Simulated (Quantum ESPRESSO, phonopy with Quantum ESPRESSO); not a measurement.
# Grüneisen parameters and expansion of AlAs (F-43m), part 7 of 8

Aim: how the vibrations of AlAs shift with volume, and the expansion that follows.

Measurements to reproduce:
- heat capacity C_P per formula unit 45.8 J/mol/K and bulk modulus 77 GPa near room temperature (given in “High-Throughput Prediction of Finite-Temperature Properties using the Quasi-Harmonic Approximation”, 2016, arXiv:1603.06924)

Quantum ESPRESSO 7.5; DFT LDA, scalar-relativistic, plane waves, PseudoDojo norm-conserving pseudopotentials.

So far. Step 13 (Self-consistent run, V/V0 0.985): The run ends at a pressure of 1.11 GPa. Step 14 (Zone-centre response): The Born charges sum to zero within 0.083 e; the rest is removed before use. Acoustic frequencies in this log differ from zero by the error of the sum rule, which ph.x does not impose.

## Step 16: Phonons, V/V0 0.985

This step: DFT LDA, scalar-relativistic, plane waves, PseudoDojo norm-conserving pseudopotentials (phonopy with Quantum ESPRESSO 4.10.0 / 7.5).

Wall time 5.5 min (8 threads of Arm Neoverse V1, shared host).

Phonopy, LO-TO term from ph.x's tensors. The phonon branches at the labelled points (cm⁻¹):

| point | branch 1 | branch 2 | branch 3 | branch 4 | branch 5 | branch 6 |
| --- | --- | --- | --- | --- | --- | --- |
| Γ | 0 | 0 | 0 | 366 | 366 | 400 |
| halfway | 64 | 64 | 152 | 354 | 354 | 399 |
| X | 93 | 93 | 216 | 341 | 341 | 396 |
| halfway | 91 | 110 | 213 | 342 | 342 | 392 |
| U | 86 | 138 | 206 | 344 | 346 | 382 |
| jump to K | 86 | 138 | 206 | 344 | 346 | 382 |
| halfway | 54 | 96 | 154 | 359 | 360 | 385 |
| Γ | 0 | 0 | 0 | 366 | 366 | 400 |
| halfway | 48 | 48 | 145 | 361 | 361 | 390 |
| L | 68 | 68 | 213 | 356 | 356 | 375 |
| halfway | 82 | 123 | 205 | 349 | 354 | 375 |
| W | 114 | 130 | 205 | 343 | 349 | 378 |
| halfway | 103 | 113 | 211 | 342 | 344 | 388 |
| X | 93 | 93 | 216 | 341 | 341 | 396 |

The phonon branches as a text plot (rows in cm⁻¹):

```
    392 |*****************      ***************              ****
    375 |                 ******               **************
    359 |*******            *****************************
    342 |       ************                          ***********
    325 |
    309 |
    292 |
    275 |
    259 |
    242 |
    225 |
    209 |          *********                    *****************
    192 |         *         **                 *
    175 |       **            **             **
    158 |     **                *
    142 |                 ****              *           **
    125 |    *          **    ** **                   **  ***
    108 |              *                   *         *   ******
     92 |         *********     *  **               *  **     ***
     75 |  **   **         ***   **      **     *******
     58 |    ***              ***            ***
     42 | ***                    *****  *  **
     25 | *                        ***   **
      8 |*                           ****
         Γ           X  U|K            Γ         L        W     X
```

No mode is imaginary beyond numerical noise along the path. The highest zone-centre mode (no LO–TO term) moved by +1.8 % for a volume change of -1.5 %.

The time given is that of the 2 pw.x runs on displaced cells behind this step.

## Step 17: Ground state at this cell, V/V0 1.03

A tight ground state at this cell gives the energy of this member; its pressure is the stress at this cutoff, which can carry an offset from the finite basis.

This step: DFT LDA, scalar-relativistic, plane waves, PseudoDojo norm-conserving pseudopotentials (Quantum ESPRESSO 7.5).

System of this step: AlAs. It takes space group F-43m (No. 216, cubic). The conventional cell has a = 5.678 Å, b = 5.678 Å, c = 5.678 Å, α = 90.00°, β = 90.00°, γ = 90.00°. Nearest to Al lie 4 As at 2.46 Å. Nearest to As lie 4 Al at 2.46 Å. Farther neighbours are not listed.

scf.in reads:

```
&control
   calculation = 'scf'
   prefix = 'x'
   outdir = './tmp'
   pseudo_dir = './pseudo'
   tprnfor = .true.
   tstress = .true.
/
&system
   ibrav = 0
   nat = 2
   ntyp = 2
   ecutwfc = 80.0
   occupations = 'fixed'
   nbnd = 11
/
&electrons
   conv_thr = 1.0d-12
   mixing_beta = 0.7
   electron_maxstep = 100
/
ATOMIC_SPECIES
 Al     26.9815  Al.upf
 As     74.9216  As.upf
CELL_PARAMETERS angstrom
     0.000000000    2.839164826    2.839164826
     2.839164826    0.000000000    2.839164826
     2.839164826    2.839164826    0.000000000
ATOMIC_POSITIONS crystal
 Al     0.000000000   0.000000000   0.000000000
 As     0.250000000   0.250000000   0.250000000
K_POINTS automatic
 8 8 8 0 0 0
```

Launch:

```sh
OMP_NUM_THREADS=1 mpirun -n 8 pw.x -nk 8 -in scf.in > scf.out
```

Log:

```text
[banner, memory and clock lines left out]
Program PWSCF v.7.5

     Message from routine setup:
     using ibrav=0 with symmetry is DISCOURAGED, use correct ibrav instead

     G-vector sticks info

     bravais-lattice index     =            0
     lattice parameter (alat)  =       7.5876  a.u.
     unit-cell volume          =     308.8861 (a.u.)^3
     number of atoms/cell      =            2
     number of atomic types    =            2
     number of electrons       =        18.00
[...]
atom    2 type  2   force =    -0.00000000    0.00000000    0.00000000

     Total force =     0.000000     Total SCF correction =     0.000000

     Computing stress (Cartesian axis) and pressure

          total   stress  (Ry/bohr**3)                   (kbar)     P=      -21.57
  -0.00014663   0.00000000  -0.00000000          -21.57        0.00       -0.00
   0.00000000  -0.00014663   0.00000000            0.00      -21.57        0.00
  -0.00000000   0.00000000  -0.00014663           -0.00        0.00      -21.57

     XML data file, charge density, pseudopotentials, collected wavefunctions
[key lines of the parts left out:]
!    total energy              =    -216.74374956 Ry
convergence has been achieved in  10 iterations
```

Wall time 5 s (8 MPI ranks).

The run ends at a pressure of -2.16 GPa.

## Step 18: Zone-centre response

In a polar crystal the Born charges and ε∞ give the long-range dipole term that a finite supercell misses. They are those of this k-mesh and were not tested on a denser one; where the gap is small they converge slowly, and the LO modes with them.

ph.in reads:

```
phonons
&inputph
   prefix = 'x'
   outdir = './tmp'
   fildyn = 'x.dyn'
   tr2_ph = 1.0d-18
   epsil = .true.
/
0.000000000 0.000000000 0.000000000
```

scf.in is that of step 17.

Launch:

```sh
OMP_NUM_THREADS=1 mpirun -n 8 ph.x -nk 8 -in ph.in > ph.out
```

Log:

```text
[banner, memory and clock lines left out]
Program PHONON v.7.5

     ./tmp/x.save/

     IMPORTANT: XC functional enforced from input :
     Exchange-correlation= PW
                           (   1   4   0   0   0   0   0)
     Any further DFT definition will be discarded
     Please, verify this is what you really want

     G-vector sticks info

     Reading collected, re-writing distributed wavefunctions in ./tmp/

     Number and degeneracy of irreps per q-point
       N         xq(1)         xq(2)         xq(3)   N irreps
[...]
freq (    1) =      -0.046469 [THz] =      -1.550052 [cm-1]
     freq (    2) =      -0.046469 [THz] =      -1.550052 [cm-1]
     freq (    3) =      -0.046469 [THz] =      -1.550052 [cm-1]
     freq (    4) =      10.408363 [THz] =     347.185615 [cm-1]
     freq (    5) =      10.408363 [THz] =     347.185615 [cm-1]
     freq (    6) =      10.408363 [THz] =     347.185615 [cm-1]
 **************************************************************************

     Mode symmetry, T_d (-43m)  point group:

     freq (   1-   3) =         -1.6  [cm-1]   --> T_2  G_15 P_4   I+R
     freq (   4-   6) =        347.2  [cm-1]   --> T_2  G_15 P_4   I+R
```

Wall time 1.7 min (8 MPI ranks).

ε∞:

```
10.24  0.00  0.00
 0.00 10.24  0.00
 0.00  0.00 10.24
```

The Born charges sum to zero within 0.088 e; the rest is removed before use. Acoustic frequencies in this log differ from zero by the error of the sum rule, which ph.x does not impose.

## Step 19: A displaced supercell

One atom (for the harmonic constants) or a pair of atoms (for the cubic ones) is moved by a few hundredths of an ångström; the forces on all atoms give a column of force constants. The threshold is tight because the forces are small.

System of this step: AlAs. It takes space group Cm (No. 8, monoclinic). Conventional cell: a = 13.909 Å, b = 8.030 Å, c = 8.030 Å, α = 90.00°, β = 125.26°, γ = 90.00°. Nearest to Al lie 4 As at 2.44 to 2.48 Å. Al has 4 As at 2.46 Å nearest. Al has 4 As at 2.46 Å nearest. Farther neighbours are not listed.

disp-00001.in reads:

```
&control
   calculation = 'scf'
   prefix = 'x'
   outdir = './tmp'
   pseudo_dir = './pseudo'
   tprnfor = .true.
   disk_io = 'none'
/
&system
   ibrav = 0
   nat = 16
   ntyp = 2
   ecutwfc = 80.0
   occupations = 'fixed'
   nbnd = 74
/
&electrons
   conv_thr = 1.0d-11
   mixing_beta = 0.7
   electron_maxstep = 100
/
ATOMIC_SPECIES
 Al     26.9815  Al.upf
 As     74.9216  As.upf
CELL_PARAMETERS angstrom
     0.000000000    5.678329652    5.678329652
     5.678329652    0.000000000    5.678329652
     5.678329652    5.678329652    0.000000000
ATOMIC_POSITIONS crystal
 Al     0.002490545   0.000000000   0.000000000
 Al     0.500000000   0.000000000   0.000000000
 Al     0.000000000   0.500000000   0.000000000
 Al     0.500000000   0.500000000   0.000000000
 Al     0.000000000   0.000000000   0.500000000
 Al     0.500000000   0.000000000   0.500000000
 Al     0.000000000   0.500000000   0.500000000
 Al     0.500000000   0.500000000   0.500000000
 As     0.125000000   0.125000000   0.125000000
 As     0.625000000   0.125000000   0.125000000
 As     0.125000000   0.625000000   0.125000000
 As     0.625000000   0.625000000   0.125000000
 As     0.125000000   0.125000000   0.625000000
 As     0.625000000   0.125000000   0.625000000
 As     0.125000000   0.625000000   0.625000000
 As     0.625000000   0.625000000   0.625000000
K_POINTS automatic
 3 3 3 0 0 0
```

Launch:

```sh
OMP_NUM_THREADS=1 mpirun -n 4 pw.x -nk 4 -in disp-00001.in > disp-00001.out
```

Log:

```text
[banner, memory and clock lines left out]
Program PWSCF v.7.5

     Message from routine setup:
     using ibrav=0 with symmetry is DISCOURAGED, use correct ibrav instead

     G-vector sticks info

     bravais-lattice index     =            0
     lattice parameter (alat)  =      15.1752  a.u.
     unit-cell volume          =    2471.0891 (a.u.)^3
     number of atoms/cell      =           16
     number of atomic types    =            2
     number of electrons       =       144.00
[...]
atom    1 type  1   force =    -0.00018650   -0.00532882   -0.00532882
     atom    2 type  1   force =     0.00000522    0.00074514    0.00074514
     atom    3 type  1   force =     0.00036838   -0.00054424    0.00037804
[...]
atom   15 type  2   force =    -0.00006031    0.00000711    0.00000711
     atom   16 type  2   force =     0.00005847    0.00000620    0.00000620

     Total force =     0.009208     Total SCF correction =     0.000006
     Message from routine punch:
     Nothing written, as per user request (disk_io='none')
[key lines of the parts left out:]
!    total energy              =   -1733.94316386 Ry
convergence has been achieved in  14 iterations
```

The job ended after 5.9 min (4 MPI ranks).

## Step 20: Phonons, V/V0 1.03

This step: DFT LDA, scalar-relativistic, plane waves, PseudoDojo norm-conserving pseudopotentials (phonopy with Quantum ESPRESSO 4.10.0 / 7.5).

Run time: 5.9 min. Hardware: 8 threads; 47 min of CPU time.

No mode is imaginary beyond numerical noise along the path. The highest zone-centre mode (no LO–TO term) moved by -3.4 % for a volume change of +3.0 %.

The time given is that of the 2 pw.x runs on displaced cells behind this step.

## Step 21: Self-consistent run, V/V0 0.97

A tight ground state at this cell gives the energy of this member; its pressure is the stress at this cutoff, which can carry an offset from the finite basis.

This step: DFT LDA, scalar-relativistic, plane waves, PseudoDojo norm-conserving pseudopotentials (Quantum ESPRESSO 7.5).

System of this step: AlAs. The structure is cubic, space group F-43m (No. 216). The conventional cell has a = 5.566 Å, b = 5.566 Å, c = 5.566 Å, α = 90.00°, β = 90.00°, γ = 90.00°. Nearest to Al lie 4 As at 2.41 Å. Nearest to As lie 4 Al at 2.41 Å. Farther neighbours are not listed.

scf.in, as its differences from that of step 18:

```diff
@@ -25,5 +25,5 @@
 CELL_PARAMETERS angstrom
-     0.000000000    2.839164826    2.839164826
-     2.839164826    0.000000000    2.839164826
-     2.839164826    2.839164826    0.000000000
+     0.000000000    2.782928889    2.782928889
+     2.782928889    0.000000000    2.782928889
+     2.782928889    2.782928889    0.000000000
 ATOMIC_POSITIONS crystal
```

Launch:

```sh
OMP_NUM_THREADS=1 mpirun -n 8 pw.x -nk 8 -in scf.in > scf.out
```

Log:

```text
[banner, memory and clock lines left out]
Program PWSCF v.7.5

     Message from routine setup:
     using ibrav=0 with symmetry is DISCOURAGED, use correct ibrav instead

     G-vector sticks info

     bravais-lattice index     =            0
     lattice parameter (alat)  =       7.4373  a.u.
     unit-cell volume          =     290.8928 (a.u.)^3
     number of atoms/cell      =            2
     number of atomic types    =            2
     number of electrons       =        18.00
[...]
atom    2 type  2   force =     0.00000000   -0.00000000    0.00000000

     Total force =     0.000000     Total SCF correction =     0.000000

     Computing stress (Cartesian axis) and pressure

          total   stress  (Ry/bohr**3)                   (kbar)     P=       23.88
   0.00016237  -0.00000000   0.00000000           23.88       -0.00        0.00
   0.00000000   0.00016237  -0.00000000            0.00       23.88       -0.00
  -0.00000000   0.00000000   0.00016237           -0.00        0.00       23.88

     XML data file, charge density, pseudopotentials, collected wavefunctions
[key lines of the parts left out:]
!    total energy              =    -216.74358799 Ry
convergence has been achieved in  11 iterations
```

Wall time 5.3 s (8 MPI ranks).

The run ends at a pressure of 2.39 GPa.

## Step 22: Born charges and dielectric tensor

In a polar crystal the Born charges and ε∞ give the long-range dipole term that a finite supercell misses. They are those of this k-mesh and were not tested on a denser one; where the gap is small they converge slowly, and the LO modes with them.

ph.in is that of step 18.

scf.in is that of step 21.

Launch:

```sh
OMP_NUM_THREADS=1 mpirun -n 8 ph.x -nk 8 -in ph.in > ph.out
```

Log:

```text
[banner, memory and clock lines left out]
Program PHONON v.7.5

     ./tmp/x.save/

     IMPORTANT: XC functional enforced from input :
     Exchange-correlation= PW
                           (   1   4   0   0   0   0   0)
     Any further DFT definition will be discarded
     Please, verify this is what you really want

     G-vector sticks info

     Reading collected, re-writing distributed wavefunctions in ./tmp/

     Number and degeneracy of irreps per q-point
       N         xq(1)         xq(2)         xq(3)   N irreps
[...]
freq (    1) =       0.107452 [THz] =       3.584220 [cm-1]
     freq (    2) =       0.107452 [THz] =       3.584220 [cm-1]
     freq (    3) =       0.107452 [THz] =       3.584220 [cm-1]
     freq (    4) =      11.155305 [THz] =     372.100917 [cm-1]
     freq (    5) =      11.155305 [THz] =     372.100917 [cm-1]
     freq (    6) =      11.155305 [THz] =     372.100917 [cm-1]
 **************************************************************************

     Mode symmetry, T_d (-43m)  point group:

     freq (   1-   3) =          3.6  [cm-1]   --> T_2  G_15 P_4   I+R
     freq (   4-   6) =        372.1  [cm-1]   --> T_2  G_15 P_4   I+R
```

It took 92 s on 8 MPI ranks; 12 min of CPU time.

ε∞:

```
9.73 0.00 0.00
0.00 9.73 0.00
0.00 0.00 9.73
```

The Born charges sum to zero within 0.082 e; the rest is removed before use. Acoustic frequencies in this log differ from zero by the error of the sum rule, which ph.x does not impose.

## Step 23: Forces on a displaced cell

One atom (for the harmonic constants) or a pair of atoms (for the cubic ones) is moved by a few hundredths of an ångström; the forces on all atoms give a column of force constants. The threshold is tight because the forces are small.

System of this step: AlAs. Symmetry: Cm, No. 8, monoclinic system. Conventional cell: a = 13.634 Å, b = 7.871 Å, c = 7.871 Å, α = 90.00°, β = 125.26°, γ = 90.00°. Al has 4 As at 2.39 to 2.43 Å nearest. Al has 4 As at 2.41 Å nearest. Nearest to Al lie 4 As at 2.41 Å. Al has 4 As at 2.41 Å nearest. Farther neighbours are not listed.

disp-00001.in, as its differences from that of step 19:

```diff
@@ -25,7 +25,7 @@
 CELL_PARAMETERS angstrom
-     0.000000000    5.678329652    5.678329652
-     5.678329652    0.000000000    5.678329652
-     5.678329652    5.678329652    0.000000000
+     0.000000000    5.565857778    5.565857778
+     5.565857778    0.000000000    5.565857778
+     5.565857778    5.565857778    0.000000000
 ATOMIC_POSITIONS crystal
- Al     0.002490545   0.000000000   0.000000000
+ Al     0.002540873   0.000000000   0.000000000
  Al     0.500000000   0.000000000   0.000000000
```

Launch:

```sh
OMP_NUM_THREADS=1 mpirun -n 4 pw.x -nk 4 -in disp-00001.in > disp-00001.out
```

Log:

```text
[banner, memory and clock lines left out]
Program PWSCF v.7.5

     Message from routine setup:
     using ibrav=0 with symmetry is DISCOURAGED, use correct ibrav instead

     G-vector sticks info

     bravais-lattice index     =            0
     lattice parameter (alat)  =      14.8746  a.u.
     unit-cell volume          =    2327.1421 (a.u.)^3
     number of atoms/cell      =           16
     number of atomic types    =            2
     number of electrons       =       144.00
[...]
atom    1 type  1   force =    -0.00022439   -0.00615344   -0.00615344
     atom    2 type  1   force =     0.00000503    0.00079905    0.00079905
     atom    3 type  1   force =     0.00039323   -0.00054928    0.00040704
[...]
atom   15 type  2   force =    -0.00005960    0.00000585    0.00000585
     atom   16 type  2   force =     0.00006055    0.00000622    0.00000622

     Total force =     0.010765     Total SCF correction =     0.000012
     Message from routine punch:
     Nothing written, as per user request (disk_io='none')
[key lines of the parts left out:]
!    total energy              =   -1733.94167602 Ry
convergence has been achieved in  14 iterations
```

Run time: 5.2 min. Hardware: 4 MPI ranks.

## Step 24: Lattice dynamics at this volume, V/V0 0.97

This step: DFT LDA, scalar-relativistic, plane waves, PseudoDojo norm-conserving pseudopotentials (phonopy with Quantum ESPRESSO 4.10.0 / 7.5).

Wall time 5.2 min (8 threads).

No mode is imaginary beyond numerical noise along the path. The highest zone-centre mode (no LO–TO term) moved by +3.6 % for a volume change of -3.0 %.

The time given is that of the 2 pw.x runs on displaced cells behind this step.

## Step 25: Ground state at this cell, V/V0 1.05

A tight ground state at this cell gives the energy of this member; its pressure is the stress at this cutoff, which can carry an offset from the finite basis.

This step: DFT LDA, scalar-relativistic, plane waves, PseudoDojo norm-conserving pseudopotentials (Quantum ESPRESSO 7.5).

System of this step: AlAs. It takes space group F-43m (No. 216, cubic). Conventional cell: a = 5.715 Å, b = 5.715 Å, c = 5.715 Å, α = 90.00°, β = 90.00°, γ = 90.00°. Nearest to Al lie 4 As at 2.47 Å. Nearest to As lie 4 Al at 2.47 Å. Farther neighbours are not listed.

scf.in, as its differences from that of step 22:

```diff
@@ -25,5 +25,5 @@
 CELL_PARAMETERS angstrom
-     0.000000000    2.782928889    2.782928889
-     2.782928889    0.000000000    2.782928889
-     2.782928889    2.782928889    0.000000000
+     0.000000000    2.857423622    2.857423622
+     2.857423622    0.000000000    2.857423622
+     2.857423622    2.857423622    0.000000000
 ATOMIC_POSITIONS crystal
```

Launch:

```sh
OMP_NUM_THREADS=1 mpirun -n 8 pw.x -nk 8 -in scf.in > scf.out
```

Log:

```text
[banner, memory and clock lines left out]
Program PWSCF v.7.5

     Message from routine setup:
     using ibrav=0 with symmetry is DISCOURAGED, use correct ibrav instead

     G-vector sticks info

     bravais-lattice index     =            0
     lattice parameter (alat)  =       7.6364  a.u.
     unit-cell volume          =     314.8839 (a.u.)^3
     number of atoms/cell      =            2
     number of atomic types    =            2
     number of electrons       =        18.00
[...]
atom    2 type  2   force =    -0.00000000    0.00000000    0.00000000

     Total force =     0.000000     Total SCF correction =     0.000000

     Computing stress (Cartesian axis) and pressure

          total   stress  (Ry/bohr**3)                   (kbar)     P=      -33.83
  -0.00022994   0.00000000   0.00000000          -33.83        0.00        0.00
   0.00000000  -0.00022994   0.00000000            0.00      -33.83        0.00
  -0.00000000   0.00000000  -0.00022994           -0.00        0.00      -33.83

     XML data file, charge density, pseudopotentials, collected wavefunctions
[key lines of the parts left out:]
!    total energy              =    -216.74266741 Ry
convergence has been achieved in  10 iterations
```

It took 4.8 s on 8 MPI ranks.

The run ends at a pressure of -3.38 GPa.

[end of part 7 of 8]

[Logs are printed without paths, hosts, clocks, repeated set-up lines and the standing remarks that a program may print on its own settings, such as how far it seeks lower states.]

[Hosts, paths, dates, database ids (printed as entryN), source tags and the programs' standing remarks are cut or masked in the printed files.]

[A step with changed settings may run another functional than the one named; its input shows which.]

[Of the runs on displaced cells, only some may be shown.]
